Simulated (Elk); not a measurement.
# Electronic structure of magnetic EuZn2As2

How do the spin channels of EuZn2As2 fill?

Calculated with Elk 11.2.3 (patched build); PBE with U = 6.00 eV on Eu f; all-electron APW+lo, Dirac cores, scalar-relativistic bands.

## 1. Set-up

Symmetry: P-3m1, No. 164, trigonal system. The conventional cell has a = 4.207 Å, b = 4.207 Å, c = 7.088 Å, α = 90.00°, β = 90.00°, γ = 120.00°. Eu has 6 As at 3.08 Å nearest. Nearest to Zn lie 4 As at 2.53 to 2.59 Å. Nearest to As lie 4 Zn at 2.53 to 2.59 Å and 3 Eu at 3.08 Å. Farther neighbours are not listed.

The cell comes from a database of computed structures and need not be the stable phase.

## 2. The magnetic state

Bands and densities of states are read from a converged potential, so the magnetic state comes first.

This is the lowest of the starts that converged (ferro +).

The last three numbers of an atom's line are a seed field in its sphere. It points against the wanted moment and shrinks by the factor reducebf each loop.

elk.in

```
tasks
  0

xctype
  20

rgkmax
  7.0

nempty
  8

swidth
  0.005512

reducebf
  0.6

epsengy
  1e-05

maxscl
  100

lmaxi
  3

spinpol
  .true.

sppath
  './'

avec
  7.95009116874 0.00000000000 0.00000000000
  -3.97504558428 6.88498091440 0.00000000000
  0.00000000000 0.00000000000 13.39361806701

atoms
  3
  'Eu.in'
  1
  0.0000000000 0.0000000000 0.0000000000   0.000000 0.000000 -0.500000
  'Zn.in'
  2
  0.6666666700 0.3333333300 0.3675067300   0.000000 0.000000 0.000000
  0.3333333300 0.6666666700 0.6324932700   0.000000 0.000000 0.000000
  'As.in'
  2
  0.6666666700 0.3333333300 0.7330531300   0.000000 0.000000 0.000000
  0.3333333300 0.6666666700 0.2669468700   0.000000 0.000000 0.000000

ngridk
  10 10 6

dft+u
  1 1
  1 3 0.220496 0.000000
```

Command:

```
$ OMP_NUM_THREADS=4 elk
```

Numbers of over 12 decimals in the logs are rounded to 6 here.

The program printed:

```text
Warning(init1): few empty states an atom for a second variation :    8.000000000
 they are its basis, with spin, DFT+U, afieldc (12 by default), in Hartree-Fock and RDMFT; 30 and more for pressures
Warning(linengy): could not find 3 linearisation energies in s.c. loop 7
Warning(rhonorm): total charge density incorrect for s.c. loop 7
 Calculated :    188.7407464
 Required   :    189.0000000
Warning(linengy): could not find 2 linearisation energies in s.c. loop 8
Warning(rhonorm): total charge density incorrect for s.c. loop 8
 Calculated :    179.0609106
 Required   :    189.0000000
Warning(linengy): could not find 3 linearisation energies in s.c. loop 9
Warning(rhonorm): total charge density incorrect for s.c. loop 9
 Calculated :    185.0797798
 Required   :    189.0000000
Warning(linengy): could not find 3 linearisation energies in s.c. loop 10
Warning(rhonorm): total charge density incorrect for s.c. loop 10
 Calculated :    183.8496008
 Required   :    189.0000000
Warning(linengy): could not find 3 linearisation energies in s.c. loop 11
Warning(linengy): could not find 2 linearisation energies in s.c. loop 12
Warning(linengy): could not find 1 linearisation energies in s.c. loop 13
Warning(linengy): could not find 3 linearisation energies in s.c. loop 16
Warning(linengy): could not find 1 linearisation energies in s.c. loop 18
Warning(gndstate): core states of species 3 leak from the muffin-tin :   0.1758856649E-03
Warning(gndstate): forces or DFT+U at lmaxo under 8 : 6
  [figures from our tests cut]: type lmaxo 8 and lmaxapw 10

--- INFO.OUT ---
┌─────────────────────────┐
│ Elk code version 11.2.3 │
└─────────────────────────┘

All units are atomic (Hartree, Bohr, etc.)

┌─────────────────────────────────────────────────┐
│ Ground-state run starting from atomic densities │
└─────────────────────────────────────────────────┘

Lattice vectors :
   7.950091169       0.000000000       0.000000000
  -3.975045584       6.884980914       0.000000000
   0.000000000       0.000000000       13.39361807

Species : 1 (Eu)
 parameters loaded from : Eu.in
 name : europium
 nuclear charge    :   -63.00000000
 electronic charge :    63.00000000
 atomic mass :    277013.4259
 muffin-tin radius :    2.800000000
 number of radial points in muffin-tin :   1393
 inner part over the whole radius :   0.9899008687E-02
 number on inner part of muffin-tin    :    997
 approximate nuclear radius :   0.9548609764E-04
 number of mesh points to nuclear radius :    510
 atomic positions (lattice), magnetic fields (Cartesian) :
  1 :   0.00000000  0.00000000  0.00000000    0.00000000  0.00000000 -0.50000000

Species : 2 (Zn)
 parameters loaded from : Zn.in
 name : zinc
 nuclear charge    :   -30.00000000
 electronic charge :    30.00000000
 atomic mass :    119233.3130
 muffin-tin radius :    2.366757492
 number of radial points in muffin-tin :    993
 inner part over the whole radius :   0.9884338486E-02
 number on inner part of muffin-tin    :    701
 approximate nuclear radius :   0.7484757725E-04
 number of mesh points to nuclear radius :    338
 atomic positions (lattice), magnetic fields (Cartesian) :
  1 :  -0.33333333  0.33333333  0.36750673    0.00000000  0.00000000  0.00000000
  2 :   0.33333333 -0.33333333 -0.36750673    0.00000000  0.00000000  0.00000000

Species : 3 (As)
 parameters loaded from : As.in
 name : arsenic
 nuclear charge    :   -33.00000000
 electronic charge :    33.00000000
 atomic mass :    136573.7220
 muffin-tin radius :    2.366757492
 number of radial points in muffin-tin :    993
 inner part over the whole radius :   0.9902458642E-02
 number on inner part of muffin-tin    :    702
 approximate nuclear radius :   0.7712558785E-04
 number of mesh points to nuclear radius :    342
 atomic positions (lattice), magnetic fields (Cartesian) :
  1 :  -0.33333333  0.33333333 -0.26694687    0.00000000  0.00000000  0.00000000
  2 :   0.33333333 -0.33333333  0.26694687    0.00000000  0.00000000  0.00000000

Total number of atoms per unit cell :    5
Total muffin-tin volume :    314.0836860
 ratio of muffin-tin to unit cell volume :   0.4284228430

Spin treatment :
 spin-polarised
 global magnetic field (Cartesian) :    0.000000000       0.000000000       0.000000000
 collinear magnetisation in z-direction

Number of Bravais lattice symmetries :   24
Number of crystal symmetries         :   12
Crystal has inversion symmetry
Real symmetric eigensolver will be used

k-point grid :     10    10     6
k-point offset :    0.000000000       0.000000000       0.000000000
k-point set is reduced with full crystal symmetry group
Total number of k-points :       72

Muffin-tin radius times maximum |G+k| :    7.000000000
 using average radius
Maximum |G+k| for APW functions       :    2.853176367
Maximum (1/2)|G+k|²                   :    4.070307692
Maximum |G| for potential and density :    12.00000000
Constant for pseudocharge density :    8
 order of it for each species :   15  15  15
 order of it for pair densities of each species (exact exchange by exxq0 0: 15) :   13   9   9
Radial integration step length :    1

G-vector grid sizes :     32    32    54
Number of G-vectors :    21387

Maximum angular momentum used for
 APW functions            :    8
 outer part of muffin-tin :    6
 inner part of muffin-tin :    3

Number of empty states         :     40
Total number of valence states :    164
Total number of core states    :    106

Third-order local-orbitals added for an l without core states : T
Total number of local-orbitals :    118

Exchange-correlation functional :     20     0     0
 Perdew-Burke-Ernzerhof, Phys. Rev. Lett. 77, 3865 (1996)
 gradient requirement :    1
 generalised gradient approximation (GGA)

DFT+U calculation
 fully localised limit (FLL)
 see Phys. Rev. B 52, R5467 (1995)
 species : 1 (Eu), l = 3, U =   0.22049600, J =   0.00000000

Smearing type :    3
 Fermi-Dirac
Smearing width :   0.5512000000E-02
Effective electronic temperature (K) :    1740.551937

Mixing type :    3
 Broyden mixing, J. Phys. A: Math. Gen. 17, L317 (1984)

Kohn-Sham potential initialised from atomic data

┌──────────────────────────────┐
│ Self-consistent loop started │
└──────────────────────────────┘

┌─────────────────┐
│ Loop number : 1 │
└─────────────────┘

Energies :
 Fermi                       :     0.163055
 sum of occupied eigenvalues :     -11361.900982438
 electron kinetic            :      20057.873059261
 core electron kinetic       :      19107.846881305
 Coulomb                     :     -38472.163792119
 Coulomb potential           :     -30744.418651189
 nuclear-nuclear             :     -2022.8727140633
 electron-nuclear            :     -42197.712070386
 Hartree                     :      5748.4209923306
 Madelung                    :     -23099.954466525
 xc potential                :     -674.92079607602
 xc effective B-field        :    -0.420220
 external B-field            :      0.000000
 exchange                    :     -543.13074025885
 correlation                 :     -9.701933
 DFT+U                       :     0.501752
 electron entropic           :    -0.19064628962910E-01
 total energy                :     -18966.640718739
 (external B-field energy excluded from total)

Density of states at Fermi energy :    187.8303832
 (states/Hartree/unit cell)

Estimated indirect band gap :   0.2027100887E-03
 from k-point 30 to k-point 1
Estimated direct band gap   :   0.2028152859E-02
 at k-point 15

Charges :
 core                        :    106.0000000
 valence                     :    83.00000000
 interstitial                :    7.843461826
 muffin-tins (core leakage)
  species : 1 (Eu)
   atom 1                    :    60.26995062     (  0.1929778811E-04)
  species : 2 (Zn)
   atom 1                    :    28.69173218     (  0.1037250553E-03)
   atom 2                    :    28.69173218     (  0.1037250553E-03)
  species : 3 (As)
   atom 1                    :    31.75156159     (  0.1762960131E-03)
   atom 2                    :    31.75156159     (  0.1762960131E-03)
 total in muffin-tins        :    181.1565382
 total calculated charge     :    188.9987290
 total charge                :    189.0000000
 error                       :   0.1270982341E-02

Moments :
 interstitial                :   0.3027925142
 muffin-tins
  species : 1 (Eu)
   atom 1                    :    5.779875489
  species : 2 (Zn)
   atom 1                    :   0.1213662094E-01
   atom 2                    :   0.1213662094E-01
  species : 3 (As)
   atom 1                    :  -0.1377795268E-02
   atom 2                    :  -0.1377795268E-02
 total in muffin-tins        :    5.801393141
 total moment                :    6.104185655

[... earlier loops left out ...]

┌──────────────────┐
│ Loop number : 53 │
└──────────────────┘

Energies :
 Fermi                       :     0.224421
 sum of occupied eigenvalues :     -11344.398050641
 electron kinetic            :      20081.903361292
 core electron kinetic       :      19107.070664126
 Coulomb                     :     -38494.748357117
 Coulomb potential           :     -30703.048058650
 nuclear-nuclear             :     -2022.8727140633
 electron-nuclear            :     -42284.098848066
 Hartree                     :      5812.2232050119
 Madelung                    :     -23143.224327792
 xc potential                :     -722.64011263445
 xc effective B-field        :    -0.613240
 external B-field            :      0.000000
 exchange                    :     -545.17333393220
 correlation                 :     -9.713700
 DFT+U                       :     0.744696
 electron entropic           :    -0.60799772721896E-03
 total energy                :     -18966.987941654
 (external B-field energy excluded from total)

Density of states at Fermi energy :    4.831227177
 (states/Hartree/unit cell)

Estimated indirect band gap :   0.2536402689E-02
 from k-point 1 to k-point 59
Estimated direct band gap   :   0.3737629256E-02
 at k-point 1

Charges :
 core                        :    106.0000000
 valence                     :    83.00000000
 interstitial                :    7.098213480
 muffin-tins (core leakage)
  species : 1 (Eu)
   atom 1                    :    61.20187900     (  0.1906556841E-04)
  species : 2 (Zn)
   atom 1                    :    28.84411503     (  0.9866326706E-04)
   atom 2                    :    28.84411503     (  0.9866326706E-04)
  species : 3 (As)
   atom 1                    :    31.50583873     (  0.1758856649E-03)
   atom 2                    :    31.50583873     (  0.1758856649E-03)
 total in muffin-tins        :    181.9017865
 total calculated charge     :    188.9989303
 total charge                :    189.0000000
 error                       :   0.1069742778E-02

Moments :
 interstitial                :  -0.1328736136
 muffin-tins
  species : 1 (Eu)
   atom 1                    :   -6.953738568
  species : 2 (Zn)
   atom 1                    :   0.1024537788E-01
   atom 2                    :   0.1024537788E-01
  species : 3 (As)
   atom 1                    :   0.3342814483E-01
   atom 2                    :   0.3342814483E-01
 total in muffin-tins        :   -6.866391522
 total moment                :   -6.999265136

┌──────────────────────────────┐
│ Self-consistent loop stopped │
└──────────────────────────────┘

Warning : core states of species 3 leak from the muffin-tin :   0.1758856649E-03

Warning : forces or DFT+U at lmaxo under 8 : 6

Wrote STATE.OUT
```

Wall time 38 min (4 threads of Arm Neoverse V1, shared host); peak memory 0.77 GiB.

Spin moment in the muffin-tin sphere by atom:

```csv
atom,spin moment in the muffin-tin sphere (μB)
Eu1,-6.95
Zn2,0.01
Zn3,0.01
As4,0.03
As5,0.03
```

Numbers from this step:

* density of states at the Fermi level: 0.1775 states/eV/cell
* moment between the spheres: -0.1329 μB
* magnetization: -6.999 μB
* final state: ferromagnetic

The seeded moments ended reversed as a whole, which leaves the pattern as it was.

## 3. Levels along a path and on the mesh

The potential is kept. Point names follow a standard table for this cell's lattice and can differ from other conventions. The density of states is interpolated from the levels on the mesh (so its value at the Fermi level can differ from the smeared one of the ground-state run), and the bands are solved anew along a path of special points.

Changes to elk.in since step 2:

```diff
@@ -1,3 +1,7 @@
 tasks
-  0
+  10
+  20
+  15
+  33
+  73
 
@@ -42,3 +46,3 @@
   1
-  0.0000000000 0.0000000000 0.0000000000   0.000000 0.000000 -0.500000
+  0.0000000000 0.0000000000 0.0000000000   0.000000 0.000000 -0.000500
   'Zn.in'
@@ -58 +62,22 @@
   1 3 0.220496 0.000000
+
+wplot
+  300 60 1
+  -0.35000 0.25000
+
+plot1d
+  7 84
+  0.00000000 0.00000000 0.00000000
+  0.50000000 0.00000000 0.00000000
+  0.33333333 0.33333333 0.00000000
+  0.00000000 0.00000000 0.00000000
+  0.00000000 0.00000000 0.50000000
+  0.50000000 0.00000000 0.50000000
+  0.33333333 0.33333333 0.50000000
+
+plot3d
+  0 0 0
+  1 0 0
+  0 1 0
+  0 0 1
+  22 22 36
```

Command:

```
$ OMP_NUM_THREADS=4 elk
```

The program printed:

```text
┌─────────────────────────────────┐
│ Elk code version 11.2.3 started │
└─────────────────────────────────┘

Info(readinput): the functional depends on the density's gradient
 muffin-tin radial points multiplied by    2.00000
 (not where nrmtscf is given)

┌───────────────────┐
│ Current task : 10 │
└───────────────────┘
Info(checkmt): changed muffin-tin radius of species 2 (Zn) from   2.4000 to   2.3668
Info(checkmt): changed muffin-tin radius of species 3 (As) from   2.4000 to   2.3668

Info(writedos):
 Total density of states written to TDOS.OUT

 Partial density of states written to PDOS_Sss_Aaaaa.OUT
 for all species and atoms

 Spin-quantisation axis :    0.000000000       0.000000000       1.000000000

 Eigenvalues of a random matrix symmetrised with the site
 symmetries in the Yₗₘ basis written to ELMIREP.OUT for all
 species and atoms. Degenerate eigenvalues correspond to
 irreducible representations of each site symmetry group

 Interstitial density of states written to IDOS.OUT

 Fermi energy is at zero in plots

 DOS units are states/Hartree/unit cell

┌───────────────────┐
│ Current task : 20 │
└───────────────────┘

Info(bandstr):
 Band structure plot written to BAND.OUT

 Fermi energy is at zero in plot

 Vertex location lines written to BANDLINES.OUT

┌───────────────────┐
│ Current task : 15 │
└───────────────────┘

Warning(init1): few empty states an atom for a second variation :    8.000000000
 they are its basis, with spin, DFT+U, afieldc (12 by default), in Hartree-Fock and RDMFT; 30 and more for pressures

Info(writelsj):
 muffin-tin L, S and J expectation values written to LSJ.OUT

┌───────────────────┐
│ Current task : 33 │
└───────────────────┘

Info(rhoplot): 3D density plot written to RHO3D.OUT

┌───────────────────┐
│ Current task : 73 │
└───────────────────┘

Info(vecplot):
 3D magnetisation density written to MAG3D.OUT

┌──────────────────┐
│ Elk code stopped │
└──────────────────┘
```

Elapsed: 4.1 min, on 4 threads; peak memory 0.86 GiB.

Electronic bands along the path, in eV, zero at the Fermi level; # counts the bands kept:

```csv
point,#14,#15,#16,#17,#48,#49,#50,#51
Γ,-0.23,-0.23,-0.21,0.08,-0.07,-0.02,-0.02,0.23
0.47 of the way,-2.07,-1.14,-1.11,1.14,-1.73,-1.03,-1.02,0.90
M,-2.54,-2.42,-1.76,0.47,-1.86,-1.85,-1.70,0.22
halfway,-2.68,-2.31,-1.95,1.86,-1.91,-1.89,-1.82,1.62
K,-2.34,-2.34,-2.18,3.06,-1.89,-1.89,-1.87,2.76
0.47 of the way,-2.68,-1.86,-1.06,1.91,-1.85,-1.73,-0.99,1.50
Γ,-0.23,-0.23,-0.21,0.08,-0.07,-0.02,-0.02,0.23
0.56 of the way,-1.47,-0.60,-0.60,0.11,-1.40,-0.44,-0.44,0.09
A,-1.13,-1.04,-1.04,0.12,-1.20,-0.85,-0.85,0.05
0.53 of the way,-2.28,-1.60,-1.07,1.27,-1.83,-1.53,-0.95,1.01
L,-2.87,-1.25,-1.14,0.89,-1.90,-1.03,-0.94,0.43
0.45 of the way,-2.81,-2.04,-1.44,1.32,-1.89,-1.67,-1.25,0.90
H,-3.01,-2.12,-2.12,2.04,-1.90,-1.75,-1.75,1.67
```

The density of states has structure finer than the step of the table below, so its rows give means over 1 eV, whole bins alone (the curve runs from -9.52 to 6.75 eV). Peaks (eV: height): up -7.4: 23.5, -2.8: 2.86; down -7.4: 23.9, -1.9: 28.7; Eu1 f up 5.6: 0.0642; Eu1 f down -1.9: 27.4; Zn2 d up -7.4: 11.1.

Table of density of states by energy, zero at the Fermi level; means over each step; 7 of 8 lines; values in states/eV/cell:

```csv
energy (eV),up,down,Eu1 f up,Eu1 f down,Zn2 d up,Zn2 d down,As4 p up
-9,0,0,0,0,0,0,0
-8,2.37,2.33,1.2e-4,2.8e-4,1.08,1.06,0.0223
-7,7.63,7.67,4.0e-4,9.8e-4,3.59,3.61,0.0346
-6,0.108,0.161,3.2e-5,2.3e-4,0.00325,0.00492,0.0119
-5,1.48,1.48,0.00189,0.0107,0.0608,0.0621,0.162
-4,0.438,0.443,8.1e-4,0.00784,0.0111,0.0105,0.0576
-3,1.40,1.58,0.00191,0.109,0.0214,0.0240,0.234
-2,1.66,8.12,0.00427,6.45,0.0418,0.0412,0.321
-1,0.898,1.16,0.00511,0.288,0.0275,0.0254,0.199
0,0.0276,0.0786,2.6e-4,0.00563,7.8e-4,0.00209,0.00522
1,0.577,0.850,0.00198,0.00794,0.00985,0.0127,0.0248
2,1.42,1.58,0.00971,0.0169,0.0167,0.0167,0.0590
3,1.63,1.78,0.0130,0.0144,0.0183,0.0183,0.0827
4,1.74,1.83,0.0236,0.0134,0.0228,0.0202,0.0787
5,1.59,1.69,0.0350,0.00998,0.0188,0.0156,0.0733
6,1.89,1.59,0.0619,0.0134,0.0180,0.0175,0.0791
```

## 4. What came out

```json
{"state": "ferromagnetic", "largest moment": "6.95 μB"}
```

**Reading.** Right at the Fermi level (the table gives means over its steps) the density of states is 0 states/eV a cell for spin up and 0.0014 for spin down: a gap in both channels. The state is the lowest of the starts that converged; no opposed start was among them. These are Kohn–Sham levels without spin–orbit coupling. The f shell is half filled, so the spin-only picture is fair. A linearisation energy was not found in some loops, which can move the energies.

[Logs and program files are shortened in this print: banners, set-up blocks, solver, clock and traceback lines can be left out without a mark of their own.]

[Logs are printed without paths, hosts, clocks, repeated set-up lines and the standing remarks that a program may print on its own settings, such as how far it seeks lower states.]

[Hosts, paths, dates, database ids (printed as entryN), source tags and the programs' standing remarks are cut or masked in the printed files.]

[Where a cell is said to come from a database of computed structures, the database is the Materials Project.]
